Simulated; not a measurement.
# Moment-based Debye and Einstein models for ZrB₂: heat capacity at 400 K, zero-point energy and entropy at 1000 K

## What is wanted

Thermal design with zirconium diboride needs its heat capacity, and reaction equilibria at high temperature need its entropy and zero-point energy. It is convenient to carry one characteristic temperature instead of a whole phonon spectrum. This memo asks what that economy costs in ZrB₂, where planes of zirconium alternate with honeycomb planes of boron, an atom about eight times lighter.

Molar values are for a mole of atoms; multiply by three for a mole of ZrB₂.

| quantity | symbol | value | unit | origin |
| --- | --- | --- | --- | --- |
| Debye temperature that reproduces the mean square frequency of the computed spectrum | Θ_2 | 964.0 | K | computed [1] |
| geometric mean frequency of the spectrum | ν~_log | 428.9 | cm⁻¹ | computed [1] |
| temperature for the heat capacity | T | 400 | K | chosen condition |
| temperature for the entropy | T' | 1000 | K | chosen condition |
| arithmetic mean frequency of the spectrum | ⟨ν~⟩ | 479.3 | cm⁻¹ | computed [1] |
| highest frequency of the spectrum | ν~_max | 782.8 | cm⁻¹ | computed [1] |

[1] Computed: unnamed code, DFT PBE, scalar-relativistic, plane waves, PAW; PAW set soft_1.

Constants: R = 8.3145 J/(mol K); k_B = 8.6173×10⁻⁵ eV/K; hc/k_B = 1.4388 K per cm⁻¹.

The frequencies come from one computed phonon spectrum, obtained as follows.

The runs behind the computed values (settings):

| task | program | k mesh | q mesh or supercell | cutoff | occupations | volume an atom (Å³) | gap on the mesh (eV) |
| --- | --- | --- | --- | --- | --- | --- | --- |
| phonons by linear response | unnamed code | 12×12×12 | 6×6×4 | 420 eV | methfessel-paxton 0.2 eV | 10.286 | none |

## From one mode to the solid

The vibrations are taken as harmonic, at the static volume. With x = ħω/k_BT, one mode has the energy

E = ħω [1/2 + 1/(eˣ − 1)].

Since dx/dT = −x/T, differentiation gives

C = k_B x² eˣ/(eˣ − 1)² = k_B (1 − x²/12 + x⁴/240 − …).

A mole of atoms has 3N_A modes. The first quantum correction to 3R therefore depends only on ⟨ω²⟩, and a model that matches this moment must be right at high temperature. At 400 K the higher moments begin to count.

The Debye approximation replaces the true spectrum by g(ω) = 3ω²/ω_D³ up to ω_D, normalised to one. Its averages are

⟨ωⁿ⟩ = (3/ω_D³) ∫₀^ω_D ωⁿ⁺² dω = 3ω_Dⁿ/(n + 3),

so ⟨ω⟩ = (3/4) ω_D and ⟨ω²⟩ = (3/5) ω_D². In the same way ⟨ln ω⟩ = ln ω_D − 1/3.

## Heat capacity at 400 K

Averaging C over the Debye spectrum, with t = ħω/k_BT and x_D = Θ₂/T, gives

C_D = (9R/x_D³) I, I = ∫₀^x_D t⁴eᵗ/(eᵗ − 1)² dt.

The upper limit is

x_D = 964.0 K / 400 K = 2.410.

Simpson's rule with eight intervals uses these values:

Integrand t⁴eᵗ/(eᵗ − 1)² at 9 even points from 0 to the upper limit (arithmetic):

| t | integrand | Simpson weight |
| --- | --- | --- |
| 0 | 0 | 1 |
| 0.3013 | 0.09007 | 4 |
| 0.6025 | 0.3522 | 2 |
| 0.9038 | 0.7634 | 4 |
| 1.205 | 1.288 | 2 |
| 1.506 | 1.884 | 4 |
| 1.808 | 2.506 | 2 |
| 2.109 | 3.109 | 4 |
| 2.410 | 3.657 | 1 |

Each integrand is multiplied by its weight, the products are added, and the sum is multiplied by a third of the step, 0.3013/3. This gives I = 3.549, and

C_D = 9 × 8.3145 × 3.549 / 2.410³ = 18.97 J/(mol K).

The Einstein model puts every mode at one frequency. Matching ⟨ω²⟩ requires

x_E = √(3/5) × 2.410 = 1.867.

With e^1.867 = 6.469 and (6.469 − 1)² = 29.91,

C_E = 3 × 8.3145 × 1.867² × 6.469 / 29.91 = 18.81 J/(mol K).

## Zero-point energy

Each atom contributes three modes with ħω/2 each. For any harmonic spectrum

Z = (3/2) ħ⟨ω⟩,

and for the Debye shape

Z = (9/8) k_BΘ₂ = (9/8) × 8.6173×10⁻⁵ eV/K × 964.0 K × 10³ meV/eV = 93.45 meV an atom.

The Debye cut-off that belongs to Θ₂ tests this shape:

ν̃_D = 964.0 K / (1.4388 K per cm⁻¹) = 670.0 cm⁻¹.

The computed mean frequency is 479.3/670.0 = 0.715 of this cut-off, where the Debye shape requires 0.75. The computed spectrum also runs beyond the cut-off, to 782.8 cm⁻¹.

## Entropy at 1000 K

The free energy of a mode is F = k_BT ln[2 sinh(x/2)]. Then S = −dF/dT gives

S = k_B {(x/2) coth(x/2) − ln[2 sinh(x/2)]} = k_B (1 − ln x + x²/24 − x⁴/960 + …).

Averaged over all modes and cut after the second moment, this is

S = 3R [1 + ln(k_BT′/ħω_log) + ⟨x²⟩/24].

No spectral shape has been assumed. Even the highest mode has x of only about 1.1 at 1000 K, so the first omitted term is below 0.002 in the bracket.

The second moment is ⟨x²⟩ = 0.6 × (964.0/1000)² = 0.5576, which contributes 0.5576/24 = 0.02323. Hence

S = 3 × 8.3145 × [1 + ln(1000/(1.4388 × 428.9)) + 0.02323] = 37.56 J/(mol K).

This estimate uses two moments. For a Debye model with one parameter, the logarithmic average selects

Θ₀ = e^(1/3) × 1.4388 × 428.9 = 861.2 K.

## How far the models hold

The reference is the harmonic sum over the same computed PBE spectrum, so the functional is not tested. The first three rows test the assumed spectral shape; the last tests only the truncation of the series.

| quantity | by hand | reference | unit | hand value less reference |
| --- | --- | --- | --- | --- |
| Debye heat capacity at 400 K, against the sum over the full harmonic spectrum | 18.97 | 19.20 (a) | J/(mol K) | −0.23 (−1.2 %) |
| Einstein heat capacity at 400 K, against the sum over the full harmonic spectrum | 18.81 | 19.20 (a) | J/(mol K) | −0.39 (−2.0 %) |
| zero-point energy an atom, against the sum over the full harmonic spectrum | 93.45 | 89.13 (a) | meV | +4.3 (+4.8 %) |
| entropy at 1000 K, against the sum over the full harmonic spectrum | 37.56 | 37.55 (a) | J/(mol K) | +0.010 (+0.0 %) |

(a) Full calculation, as in [1].

**Zero-point energy.** The Debye value is about 5 % high, and the mean frequency shows why: the Debye shape puts it at 0.75 of the cut-off instead of 0.715. Anyone who has ⟨ω⟩ should use (3/2)ħ⟨ω⟩ directly.

**Heat capacity.** Both models are low because they make the spectrum too narrow. At fixed ⟨ω²⟩, a lower mean implies a larger variance: about 0.09 ω_D² in the computed spectrum, 0.04 ω_D² in the Debye shape and zero in the Einstein model. A wider spread raises ⟨x⁴⟩ and with it the heat capacity. The gains over the Einstein value follow the same order, 0.39 J/(mol K) for the full spectrum and 0.16 J/(mol K) for the Debye model. The full calculation shows where this breadth comes from: a gap separates the lower modes, in which mainly zirconium moves, from the upper ones, in which mainly boron moves.

**Entropy.** The two-moment series agrees with the full sum, as it must when both moments come from the same spectrum and the omitted terms are small. A Debye model with Θ₂ alone would not: it lowers the entropy by 3R ln(Θ₂/Θ₀), about 3 J/(mol K). With Θ₀ alone the logarithm is right and only the small second-moment term suffers, by about 0.1 J/(mol K).

One parameter is therefore enough for each property, but the same parameter does not serve all three. At low temperature these models lose their basis, because the heat capacity then depends on the sound velocities.

## The answer and its doubt

Carrying Θ₂ alone costs about 1 % in the heat capacity at 400 K, 5 % in the zero-point energy and 3 J/(mol K) in the entropy at 1000 K. The harmonic values to carry forward are 19.20 J/(mol K) for the heat capacity at 400 K, 89.13 meV an atom for the zero-point energy and 37.55 J/(mol K) for the entropy at 1000 K.

A common error of roughly 3 % in the PBE frequencies would move the zero-point energy by 3 % and the entropy by 3R × 0.03, or about 0.7 J/(mol K). For the heat capacity, differentiating the Debye formula gives

dC_D/d ln Θ = 9R f(x_D)/x_D² − 3C_D ≈ −10 J/(mol K),

where f(x_D) is the last integrand in the table. The same frequency error therefore moves it by about 0.3 J/(mol K), slightly more than the error of the Debye shape.

A measured C_P also contains thermal expansion, anharmonicity and, in this metal, a small electronic part. Phonons computed at several volumes, together with the electronic density of states, would supply most of what is missing. Calorimetry from low temperature to 1000 K would test the total.

## Use in design and experiment

When thermal conductivity is obtained from diffusivity, density and heat capacity, a 1.2 % error in heat capacity passes straight into the conductivity. That is usually tolerable beside a diffusivity error of a few per cent, so the Debye model with Θ₂ will do at 400 K.

Equilibrium calculations are less forgiving. An entropy error of 3 J/(mol K) at 1000 K is about 9 kJ for a mole of ZrB₂, close to RT, and changes an equilibrium constant by a factor of nearly three. For that purpose use Θ₀ or the two-moment series, not Θ₂.

Measured cost of this study's runs, whether or not they are used above (PBE, ZrB2, 3 atoms, cutoff 420 eV), all on 1 × NVIDIA GB200 (shared by up to 2 runs) with 16 threads of Arm Neoverse V2, shared host:

| run | k-mesh | q-mesh | dense mesh | wall time |
| --- | --- | --- | --- | --- |
| cell relaxation | 12×12×8 | – | – | 2.7 s |
| cell relaxation | 9×9×8 | – | – | 2.8 s |
| DFPT phonons and electron-phonon coupling | 12×12×12 | 6×6×4 | 24×24×16 | 2.1 min |

[Starting structures of one or more of these runs were taken from the Crystallography Open Database.]
